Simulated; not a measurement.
## TiCo: parallel and opposed starts

Wanted: the moments of TiCo and the energy of each order that was tried.

Program: an electronic-structure code. Level of theory: PBEsol; plane-wave spin-polarised DFT, collinear, default PAW files, self-consistent single point. Results are calculated unless marked as measured.

## (1) Starting point

Symmetry: Pm-3m, No. 221, cubic system. The conventional cell has a = 2.986 Å, b = 2.986 Å, c = 2.986 Å, α = 90.00°, β = 90.00°, γ = 90.00°. Nearest to Ti lie 8 Co at 2.59 Å. Nearest to Co lie 8 Ti at 2.59 Å. Farther neighbours are not listed.

## (2) Run 1 (ferro +)

The density is converged from the given moments; the state reached depends on that start.

All moments start parallel, the simplest order.

The input, input.yaml:

```yaml
crystal:
  lattice:
    - [2.98611099, 0.0, 0.0]
    - [0.0, 2.98611099, 0.0]
    - [0.0, 0.0, 2.98611099]
  atoms:
    - { symbol: Ti, position: [0.0, 0.0, 0.0] }
    - { symbol: Co, position: [0.5, 0.5, 0.5], spin: 2.0 }
magnetization:
  spin_polarized: true
kpoints:
  mp_grid: { grid: [16, 16, 16] }
hamiltonian:
  xc: pbesol
scf:
  occupations: { method: fermi_dirac, width: 0.1 }
  lower_state_search: "off"
checkpoint:
  write: ground.run
  compress: false
  write_wavefunctions: false
  write_every: 100000
```

Launch:

```
> dft run input.yaml --threads 2 --pin off --max-ram 5120MiB --backend cpu --events-out ev --progress --plain --runs-dir out
```

Numbers of over 12 decimals in the logs are rounded to 6 here.

Log:

```text
Engine: dft, aarch64-unknown-linux-gnu
Pseudopotentials: kind: paw
Pseudopotential: Ti, paw, valence charge 12, recommended cutoff 420 eV (normal), Ti.paw
Pseudopotential: Co, paw, valence charge 17, recommended cutoff 420 eV (normal), Co.paw
Functional definition: PBEsol
  exchange = pbesol_x
  correlation = pbesol_c
Crystal: 2 atoms, lattice volume = 26.627 Å³
Basis set: ecut = 420 eV, 485 PW (Γ)
Bands: 20, of which v1, the nominal top of the filled ones, is band 15 counted from 1 (14 counted from 0)
Symmetry: 48 space group operations
Space group: Pm-3m (ITA 221), of the structure as read, at distance tolerance 3.0e-5 Å
Magnetic group: BNS 221.92 (UNI 1594), of the structure as read, at distance tolerance 3.0e-5 Å
k-points: 165 of 4096
Non-local potential: Ti, projectors of the file, l = 0: 3, l = 1: 2, l = 2: 3, l = 3: 1
Non-local potential: Co, projectors of the file, l = 0: 3, l = 1: 2, l = 2: 3, l = 3: 1
PAW form: soft (Blöchl's): semilocal exchange-correlation on the pseudo side does not see the compensation charge
PAW frozen core: Ti, regenerated for the run's functional, and the local potential with it (the file was generated under x = pbe(κ = 0.804, μ = 0.219515), c = pbe(β = 0.066725))
PAW frozen core: Co, regenerated for the run's functional, and the local potential with it (the file was generated under x = pbe(κ = 0.804, μ = 0.219515), c = pbe(β = 0.066725))
PAW one-centre angular grid: Ti, 590 points (default); XC on 64 Gauss nodes
PAW one-centre angular grid: Co, 590 points (default); XC on 64 Gauss nodes
Initial density: superposition of atomic densities (chi_scale 0.1, normalization cell)
Starting moments: Σ|m| = 2 μB on 1 of 2 sites
Initial wavefunctions: pseudopotential atomic-orbital guess
Functional: x = pbesol(κ = 0.804, μ = 0.123457), c = pbesol(β = 0.046)
SCF iter   1: F=—  HF=-7568.486936 eV  |F-HF|=—  |Δ(HF+E_count)|=         —  Δρ=1.55e-1 (↑6.73e-2 ↓1.55e-1)  dr2=8.40e0  dr2_m=2.02e0  M=0.678 μB ∫|m|=0.927 μB  β_m=0.30  ethr=3.10e-3  ⟨swp⟩=3.7  Hψ=24524  notcnv=0
preconditioner: auto → none  [metal: Δε(μ)=0.012 eV  Ē_g=5.769 eV  σ=0.100 eV  W_gap=0.03  n_scr=6 (ndim 8)  ℏωp=25.9 eV  f_vac=0.000  D(μ)=1.35/eV (n_scr^D=18)  sad-step TF]
SCF iter   2: F=—  HF=-7568.124565 eV  |F-HF|=—  |Δ(HF+E_count)|=   3.62e-1  Δρ=1.15e-1 (↑1.15e-1 ↓6.76e-2)  dr2=4.91e0  dr2_m=2.50e-1  M=0.936 μB ∫|m|=1.435 μB  β_m=0.30  ethr=3.10e-3  ⟨swp⟩=2.8  Hψ=14695  notcnv=0
SCF iter   3: F=—  HF=-7567.711053 eV  |F-HF|=—  |Δ(HF+E_count)|=   4.14e-1  Δρ=6.29e-2 (↑2.52e-2 ↓6.29e-2)  dr2=8.34e-1  dr2_m=4.06e-1  M=0.802 μB ∫|m|=1.115 μB  β_m=0.30  ethr=3.10e-3  ⟨swp⟩=2.1  Hψ=12851  notcnv=0
SCF iter   4: F=—  HF=-7567.681597 eV  |F-HF|=—  |Δ(HF+E_count)|=   2.95e-2  Δρ=3.03e-2 (↑3.03e-2 ↓1.63e-2)  dr2=1.24e-1  dr2_m=9.88e-2  M=0.877 μB ∫|m|=1.231 μB  β_m=1.00  ethr=2.87e-3  ⟨swp⟩=2.0  Hψ=10264  notcnv=0
SCF iter   5: F=—  HF=-7567.720874 eV  |F-HF|=—  |Δ(HF+E_count)|=   3.93e-2  Δρ=2.24e-2 (↑7.66e-3 ↓2.24e-2)  dr2=2.12e-1  dr2_m=2.26e-2  M=0.778 μB ∫|m|=1.129 μB  β_m=0.30  ethr=4.29e-4  ⟨swp⟩=2.2  Hψ=11842  notcnv=0
SCF iter   6: F=—  HF=-7567.708303 eV  |F-HF|=—  |Δ(HF+E_count)|=   1.26e-2  Δρ=6.87e-3 (↑6.87e-3 ↓1.83e-3)  dr2=1.52e-2  dr2_m=2.82e-3  M=0.815 μB ∫|m|=1.167 μB  β_m=1.00  ethr=4.29e-4  ⟨swp⟩=2.0  Hψ=9128  notcnv=0
SCF iter   7: F=—  HF=-7567.709285 eV  |F-HF|=—  |Δ(HF+E_count)|=   9.81e-4  Δρ=3.94e-3 (↑2.41e-3 ↓3.94e-3)  dr2=6.50e-4  dr2_m=2.42e-3  M=0.796 μB ∫|m|=1.126 μB  β_m=0.30  ethr=5.24e-5  ⟨swp⟩=1.0  Hψ=6847  notcnv=0
SCF iter   8: F=—  HF=-7567.710981 eV  |F-HF|=—  |Δ(HF+E_count)|=   1.70e-3  Δρ=3.77e-3 (↑3.41e-3 ↓3.77e-3)  dr2=3.19e-5  dr2_m=3.15e-3  M=0.791 μB ∫|m|=1.108 μB  β_m=0.30  ethr=2.24e-6  ⟨swp⟩=2.3  Hψ=10686  notcnv=0
Mixer restart at iter 8: flushing history
spin-set hold released at iteration 8 (site moments contracting): the magnetisation degrees of freedom join the quasi-Newton model from the next iteration; the mixer history was flushed
SCF iter   9: F=—  HF=-7567.712228 eV  |F-HF|=—  |Δ(HF+E_count)|=   1.25e-3  Δρ=4.04e-3 (↑4.04e-3 ↓3.50e-3)  dr2=6.21e-5  dr2_m=3.47e-3  M=0.786 μB ∫|m|=1.090 μB  β_m=0.44  ethr=1.10e-7  ⟨swp⟩=2.0  Hψ=11579  notcnv=0
[...]
SCF iter  11: F=—  HF=-7567.714031 eV  |F-HF|=—  |Δ(HF+E_count)|=   1.22e-2  Δρ=4.45e-3 (↑4.45e-3 ↓2.60e-3)  dr2=8.04e-4  dr2_m=3.03e-3  M=0.777 μB ∫|m|=1.056 μB  β_m=0.16  ethr=1.10e-7  ⟨swp⟩=3.2  Hψ=17955  notcnv=0
SCF iter  12: F=—  HF=-7567.715876 eV  |F-HF|=—  |Δ(HF+E_count)|=   1.85e-3  Δρ=1.81e-3 (↑1.81e-3 ↓1.70e-3)  dr2=5.91e-6  dr2_m=7.51e-4  M=0.751 μB ∫|m|=0.977 μB  β_m=0.36  ethr=1.10e-7  ⟨swp⟩=2.7  Hψ=13832  notcnv=0
SCF iter  13: F=—  HF=-7567.716441 eV  |F-HF|=—  |Δ(HF+E_count)|=   5.65e-4  Δρ=5.26e-4 (↑2.98e-4 ↓5.26e-4)  dr2=6.77e-6  dr2_m=4.06e-5  M=0.728 μB ∫|m|=0.915 μB  β_m=0.68  ethr=2.04e-8  ⟨swp⟩=3.0  Hψ=14216  notcnv=0
SCF iter  14: F=—  HF=-7567.716529 eV  |F-HF|=—  |Δ(HF+E_count)|=   8.84e-5  Δρ=4.25e-4 (↑1.80e-4 ↓4.25e-4)  dr2=3.46e-5  dr2_m=1.65e-5  M=0.719 μB ∫|m|=0.898 μB  β_m=0.84  ethr=2.04e-8  ⟨swp⟩=2.2  Hψ=12049  notcnv=0
SCF iter  15: F=—  HF=-7567.716559 eV  |F-HF|=—  |Δ(HF+E_count)|=   2.97e-5  Δρ=1.63e-4 (↑1.26e-4 ↓1.63e-4)  dr2=1.31e-5  dr2_m=2.01e-6  M=0.709 μB ∫|m|=0.883 μB  β_m=0.92  ethr=2.04e-8  ⟨swp⟩=2.1  Hψ=11870  notcnv=0
SCF iter  16: F=—  HF=-7567.716561 eV  |F-HF|=—  |Δ(HF+E_count)|=   1.54e-6  Δρ=1.15e-4 (↑5.42e-5 ↓1.15e-4)  dr2=8.30e-6  dr2_m=4.99e-7  M=0.708 μB ∫|m|=0.883 μB  β_m=0.70  ethr=2.04e-8  ⟨swp⟩=2.1  Hψ=10056  notcnv=0
SCF iter  17: F=—  HF=-7567.716560 eV  |F-HF|=—  |Δ(HF+E_count)|=   1.04e-6  Δρ=7.09e-5 (↑1.70e-5 ↓7.09e-5)  dr2=1.72e-6  dr2_m=1.93e-7  M=0.707 μB ∫|m|=0.884 μB  β_m=0.74  ethr=2.04e-8  ⟨swp⟩=2.4  Hψ=9238  notcnv=0
SCF iter  18: F=—  HF=-7567.716560 eV  |F-HF|=—  |Δ(HF+E_count)|=   3.76e-8  Δρ=5.11e-5 (↑2.95e-5 ↓5.11e-5)  dr2=1.34e-6  dr2_m=4.96e-8  M=0.708 μB ∫|m|=0.884 μB  β_m=0.52  ethr=5.92e-9  ⟨swp⟩=1.5  Hψ=7657  notcnv=0
SCF iter  19: F=—  HF=-7567.716560 eV  |F-HF|=—  |Δ(HF+E_count)|=   4.77e-8  Δρ=2.41e-5 (↑1.45e-5 ↓2.41e-5)  dr2=3.05e-7  dr2_m=1.08e-8  M=0.708 μB ∫|m|=0.884 μB  β_m=0.76  ethr=4.62e-9  ⟨swp⟩=1.0  Hψ=6600  notcnv=0
SCF iter  20: F=-7567.716560 eV  HF=-7567.716560 eV  |F-HF|=1.75e-8  |Δ(HF+E_count)|=   1.26e-8  Δρ=6.10e-6 (↑3.60e-6 ↓6.10e-6)  dr2=1.89e-8  dr2_m=7.40e-10  M=0.708 μB ∫|m|=0.884 μB  ethr=3.45e-10  ⟨swp⟩=1.0  Hψ=14520  notcnv=0
SCF 1 converged in 20 iterations: F = -7567.716560 eV  dr2 = 1.89e-8
  greatest PAW one-centre occupation: 1.001 electrons in one spin orbital (limit 2), on the Co atom at site 1 (counted from 0), in its partial waves of l = 1
SCF converged after 20 iterations
Magnetization: 0.7075 μB (14.8538 up, 14.1462 down)
Absolute magnetization: 0.8862 μB (∫|ρ↑−ρ↓|, with the PAW one-centre terms)
Spin contamination: 0.0595 ħ² per cell (⟨S²⟩ above its minimum at these occupations)
Per-site moments (μB) at R_I (Å): [(-0.031083, 1.066745), (0.791750, 1.066745)]
Free energy (F): -7567.716560 eV
Harris-Foulkes:  -7567.716560 eV  (|F-HF|=1.75e-8)
Internal energy: -7567.645073 eV  (E = F + TS)
E sigma→0 (E₀):  -7567.680816 eV
Entropy (-TS):   -0.071487 eV (-35.743 meV/atom)
Fermi energy:    16.471676 eV
--- Per-component energies (eV) ---
  E_band       = -405.812235
  E_kinetic    = 728.994384
  E_local      = -3884.644017  (includes V_loc(G=0)·N_el)
  E_nonlocal   = 463.016389
  E_hartree    = 1636.289891
  E_xc         = -255.439974
  E_vxc        = -327.327279  (∫ρ·V_xc dr)
  E_paw        = -2505.140263  (= ΣΔE_a)
  E_vpaw       = -658.423139  (= ΣTr[D̂ρ^β])
  E_aug_tail   = 0.000153  (compensation charges beyond the density's cutoff)
  E_ewald      = -3751.049440
  E_core_change = 0.327804  (= ΣΔE_core)
  E_smearing   = -0.071487  (= −TS)
  E_closure    = 0.000000  (closes the sum)
  Σ components = -7567.716560   (vs F -7567.716560, Δ=0.00e0)
```

Wall time 7.5 s (2 threads of Arm Neoverse V2, shared host); peak memory 0.39 GiB.

The column dr2 measures how far the density is from self-consistency, as an energy; F and HF (Harris–Foulkes) agree once it is small.

Site moment by atom:

```csv
atom,site moment (μB)
Ti1,-0.031
Co2,0.792
```

The run ends ferromagnetic, with moments up to 0.792 μB.

## (3) Order 2, typed as antiferro q=(0,0,1/2) +−

Wavevectors q are in fractions of the reciprocal vectors of the first cell as typed.

Opposed moments come next; the k mesh has the same density, so that energies compare.

The cell is doubled to 4 atoms to hold this order.

input.yaml, the sections that differ from step 2:

```yaml
crystal:
  lattice:
    - [2.98611099, 0.0, 0.0]
    - [0.0, 2.98611099, 0.0]
    - [0.0, 0.0, 5.97222198]
  atoms:
    - { symbol: Ti, position: [0.0, 0.0, 0.0] }
    - { symbol: Ti, position: [0.0, 0.0, 0.5] }
    - { symbol: Co, position: [0.5, 0.5, 0.25], spin: 2.0 }
    - { symbol: Co, position: [0.5, 0.5, 0.75], spin: -2.0 }
kpoints:
  mp_grid: { grid: [16, 16, 8] }
# magnetization, hamiltonian, scf, checkpoint: as in step 2
```

Log:

```text
[...]
Crystal: 4 atoms, lattice volume = 53.253 Å³
Basis set: ecut = 420 eV, 983 PW (Γ)
Bands: 38, of which v1, the nominal top of the filled ones, is band 29 counted from 1 (28 counted from 0)
Symmetry: 16 space group operations
[...]
k-points: 225 of 2048
[...]
Starting moments: Σ|m| = 4 μB on 2 of 4 sites
Starting magnetic order: antiferromagnet; a translation exchanges its spin sublattices: spin-degenerate at every k-point
[...]
SCF iter   1: F=—  HF=-15136.963202 eV  |F-HF|=—  |Δ(HF+E_count)|=         —  Δρ=1.21e-1 (↑1.21e-1 ↓1.21e-1)  dr2=1.71e1  dr2_m=4.15e0  M=0.000 μB ∫|m|=1.674 μB  β_m=0.30  ethr=3.10e-3  ⟨swp⟩=3.7  Hψ=26365  notcnv=0
[...]
spin=Collinear: Kerker preconditioning applied to the charge; magnetization (m = ρ↑ − ρ↓) channel mixes plain (no charge-response kernel on spin).
SCF iter   2: F=—  HF=-15136.239445 eV  |F-HF|=—  |Δ(HF+E_count)|=   7.24e-1  Δρ=9.69e-2 (↑9.69e-2 ↓9.69e-2)  dr2=1.07e1  dr2_m=4.36e-1  M=0.000 μB ∫|m|=2.574 μB  β_m=0.30  ethr=3.10e-3  ⟨swp⟩=3.5  Hψ=18159  notcnv=0  defer=44
[...]
SCF iter  20: F=-15135.406596 eV  HF=-15135.406596 eV  |F-HF|=1.58e-9  |Δ(HF+E_count)|=   1.60e-9  Δρ=2.04e-6 (↑2.04e-6 ↓2.04e-6)  dr2=1.74e-9  dr2_m=1.23e-9  M=0.000 μB ∫|m|=1.036 μB  ethr=1.72e-10  ⟨swp⟩=2.0  Hψ=15984  notcnv=0
SCF 1 converged in 20 iterations: F = -15135.406596 eV  dr2 = 1.74e-9
[...]
SCF converged after 20 iterations
Magnetization: 0.0000 μB (29.0000 up, 29.0000 down)
Absolute magnetization: 1.0377 μB (∫|ρ↑−ρ↓|, with the PAW one-centre terms)
[...]
Per-site moments (μB) at R_I (Å): [(9.565295607390229e-18, 1.066745), (-1.206134294260807e-17, 1.066745), (0.484519, 1.066745), (-0.484519, 1.066745)]
Free energy (F): -15135.406596 eV
[...]
Internal energy: -15135.236823 eV  (E = F + TS)
E sigma→0 (E₀):  -15135.321709 eV
Entropy (-TS):   -0.169774 eV (-42.443 meV/atom)
Fermi energy:    16.459413 eV
[...]
```

It took 20 s on 2 threads; peak memory 0.73 GiB; 40 s of CPU time.

Site moment by atom:

| atom | site moment (μB) |
| --- | --- |
| Ti1 | 0.000 |
| Ti2 | 0.000 |
| Co3 | 0.485 |
| Co4 | -0.485 |

The run ends antiferromagnetic, with moments up to 0.485 μB, 6.63 meV an atom above the first run in free energy.

## (4) Start 3: antiferro q=(1/2,1/2,1/2) +−

The density is converged from the given moments; the state reached depends on that start.

The cell is doubled to 4 atoms to hold this order.

This run holds the same structure in another cell (a 2.986 → 5.972 Å, b 2.986 → 4.223 Å, c 5.972 → 4.223 Å, α 90.0 → 60.0°, β 90.0 → 45.0°, γ 90.0 → 45.0°).

input.yaml, the sections that differ from step 3:

```yaml
crystal:
  lattice:
    - [5.97222198, 0.0, 0.0]
    - [2.98611099, 2.98611099, 0.0]
    - [2.98611099, 0.0, 2.98611099]
  atoms:
    - { symbol: Ti, position: [0.0, 0.0, 0.0] }
    - { symbol: Ti, position: [0.5, 0.0, 0.0] }
    - { symbol: Co, position: [0.75, 0.5, 0.5], spin: 2.0 }
    - { symbol: Co, position: [0.25, 0.5, 0.5], spin: -2.0 }
kpoints:
  mp_grid: { grid: [8, 16, 16] }
# magnetization, hamiltonian, scf, checkpoint: as in step 3
```

Log:

```text
[...]
Crystal: 4 atoms, lattice volume = 53.253 Å³
Basis set: ecut = 420 eV, 1037 PW (Γ)
Bands: 38, of which v1, the nominal top of the filled ones, is band 29 counted from 1 (28 counted from 0)
[... 1 set-up line left out ...]
[...]
k-points: 85 of 2048
[...]
Starting moments: Σ|m| = 4 μB on 2 of 4 sites
[...]
Absolute magnetization: 0.8123 μB (∫|ρ↑−ρ↓|, with the PAW one-centre terms)
[...]
Per-site moments (μB) at R_I (Å): [(-3.9154274506202255e-17, 1.066745), (3.9154274506202273e-17, 1.066745), (0.379958, 1.066745), (-0.379958, 1.066745)]
Free energy (F): -15135.405214 eV
[...]
Internal energy: -15135.237912 eV  (E = F + TS)
E sigma→0 (E₀):  -15135.321563 eV
Entropy (-TS):   -0.167301 eV (-41.825 meV/atom)
Fermi energy:    16.444697 eV
[...]
[key lines of the parts left out:]
SCF converged after 20 iterations
Magnetization: 0.0000 μB (29.0000 up, 29.0000 down)
```

Elapsed: 9.3 s, on 2 threads; peak memory 0.49 GiB; 18 s of CPU time.

Site moment by atom:

```csv
atom,site moment (μB)
Ti1,0.000
Ti2,0.000
Co3,0.380
Co4,-0.380
```

The run ends antiferromagnetic, with moments up to 0.380 μB, 6.98 meV an atom above the first run in free energy.

## (5) Start 4: antiferro q=(0,1/2,1/2) +−

The cell is doubled to 4 atoms to hold this order.

This run holds the same structure in another cell (a 5.972 → 2.986 Å, b 4.223 → 5.972 Å, α 60.0 → 45.0°, β 45.0 → 90.0°, γ 45.0 → 90.0°).

input.yaml, the sections that differ from step 4:

```yaml
crystal:
  lattice:
    - [2.98611099, 0.0, 0.0]
    - [0.0, 5.97222198, 0.0]
    - [0.0, 2.98611099, 2.98611099]
  atoms:
    - { symbol: Ti, position: [0.0, 0.0, 0.0] }
    - { symbol: Ti, position: [0.0, 0.5, 0.0] }
    - { symbol: Co, position: [0.5, 0.0, 0.5], spin: 2.0 }
    - { symbol: Co, position: [0.5, 0.5, 0.5], spin: -2.0 }
kpoints:
  mp_grid: { grid: [16, 8, 16] }
# magnetization, hamiltonian, scf, checkpoint: as in step 4
```

Log:

```text
[...]
Crystal: 4 atoms, lattice volume = 53.253 Å³
Basis set: ecut = 420 eV, 1021 PW (Γ)
Bands: 38, of which v1, the nominal top of the filled ones, is band 29 counted from 1 (28 counted from 0)
[... 1 set-up line left out ...]
[...]
k-points: 225 of 2048
[...]
Starting moments: Σ|m| = 4 μB on 2 of 4 sites
[...]
Absolute magnetization: 0.9032 μB (∫|ρ↑−ρ↓|, with the PAW one-centre terms)
[...]
Per-site moments (μB) at R_I (Å): [(1.0043359063798981e-16, 1.066745), (-1.0043359063798981e-16, 1.066745), (0.409384, 1.066745), (-0.409384, 1.066745)]
Free energy (F): -15135.405055 eV
[...]
Internal energy: -15135.234864 eV  (E = F + TS)
E sigma→0 (E₀):  -15135.319959 eV
Entropy (-TS):   -0.170191 eV (-42.548 meV/atom)
Fermi energy:    16.451727 eV
[...]
[key lines of the parts left out:]
SCF converged after 21 iterations
Magnetization: 0.0000 μB (29.0000 up, 29.0000 down)
```

Wall time 23 s (2 threads); peak memory 0.73 GiB.

The run ends antiferromagnetic, with moments up to 0.409 μB, 7.02 meV an atom above the first run in free energy.

## (6) Energies of the orders

Lowest of the starts tried; no proof of the ground state. Ranking, by row:

```csv
typed order,final state,order kept,energy over the lowest (meV an atom),energy (meV a magnetic atom),largest moment (μB),net moment (μB a cell),atoms
ferro +,ferromagnetic,yes,0,0,0.792,0.708,2
"antiferro q=(0,0,1/2) +-",antiferromagnetic,yes,6.631,13.26,0.485,0,4
"antiferro q=(1/2,1/2,1/2) +-",antiferromagnetic,yes,6.976,13.95,0.38,0,4
"antiferro q=(0,1/2,1/2) +-",antiferromagnetic,yes,7.016,14.03,0.409,0,4
```

## (7) Against a Heisenberg model

Couplings from a run on the lowest state (constrained moments), for some of the shells:

| pair | distance (Å) | mean J (meV) | range within the shell (meV) |
| --- | --- | --- | --- |
| Co–Co | 2.99 | 2.56 | 0 |
| Co–Co | 4.22 | 0.358 | 0 |
| Co–Co | 5.17 | 0.181 | 0 |
| Co–Co | 5.97 | 0.353 | 0 |
| Co–Co | 6.68 | 0.0561 | 0 |
| Co–Co | 7.31 | -0.0158 | 0 |
| Co–Co | 8.45 | 0.0862 | 0 |
| Co–Co | 8.96 | -0.115 | 0.57 |

With E = −Σ J e·e over ordered pairs, summed pair by pair out to 11.17 Å, the orders cost (meV a magnetic atom):

```
                 typed order  self-consistent  from the couplings
                     ferro +              0.0                 0.0
    antiferro q=(0,0,1/2) +-             13.3                18.5
antiferro q=(1/2,1/2,1/2) +-             14.0                29.3
  antiferro q=(0,1/2,1/2) +-             14.0                23.8
```

## (8) What came out

| Property | Result |
| --- | --- |
| lowest state found | ferromagnetic (typed ferro +) |
| largest site moment in that state | 0.792 μB |
| net moment a cell in that state | 0.71 μB |
| next state | antiferromagnetic, 13.3 meV a magnetic atom higher |

What this shows: Of the runs that finished, the ferromagnetic state from the start «ferro +» lies lowest, with moments up to 0.792 μB, 13 meV a magnetic atom below the next, an antiferromagnetic state. A coupling run on the lowest state with moments reads a negative rotation (-0.15 meV a cell at q = (0.06, 0.06, 0.06) of its cell, a point of a coarse mesh), so another order, collinear or not, may lie lower; for orders in the ranking the self-consistent energies outweigh this reading. The couplings rank the orders otherwise than the self-consistent runs; why was not tested. These are free energies at a smearing of 0.1 eV.

To bear in mind: Only free energies at a smearing of 0.1 eV are compared; with states at the Fermi level the differences shift at zero width. Only the starts of this study were tried, which is no proof of the ground state: further patterns and wavevectors are not in the ranking. The cell is a computed entry of a database, at its computed volume; whether it is the phase that this substance takes at low temperature was not checked, so the results belong to this structure alone. The program's own search for lower states was off in the run that this rests on.

[Logs and program files are shortened in this print: banners, set-up blocks, solver, clock and traceback lines can be left out without a mark of their own.]

[Logs are printed without paths, hosts, clocks, repeated set-up lines and the standing remarks that a program may print on its own settings, such as how far it seeks lower states.]

[Hosts, paths, dates, database ids (printed as entryN), source tags and the programs' standing remarks are cut or masked in the printed files.]

[Where a cell is said to come from a database of computed structures, the database is the Materials Project.]
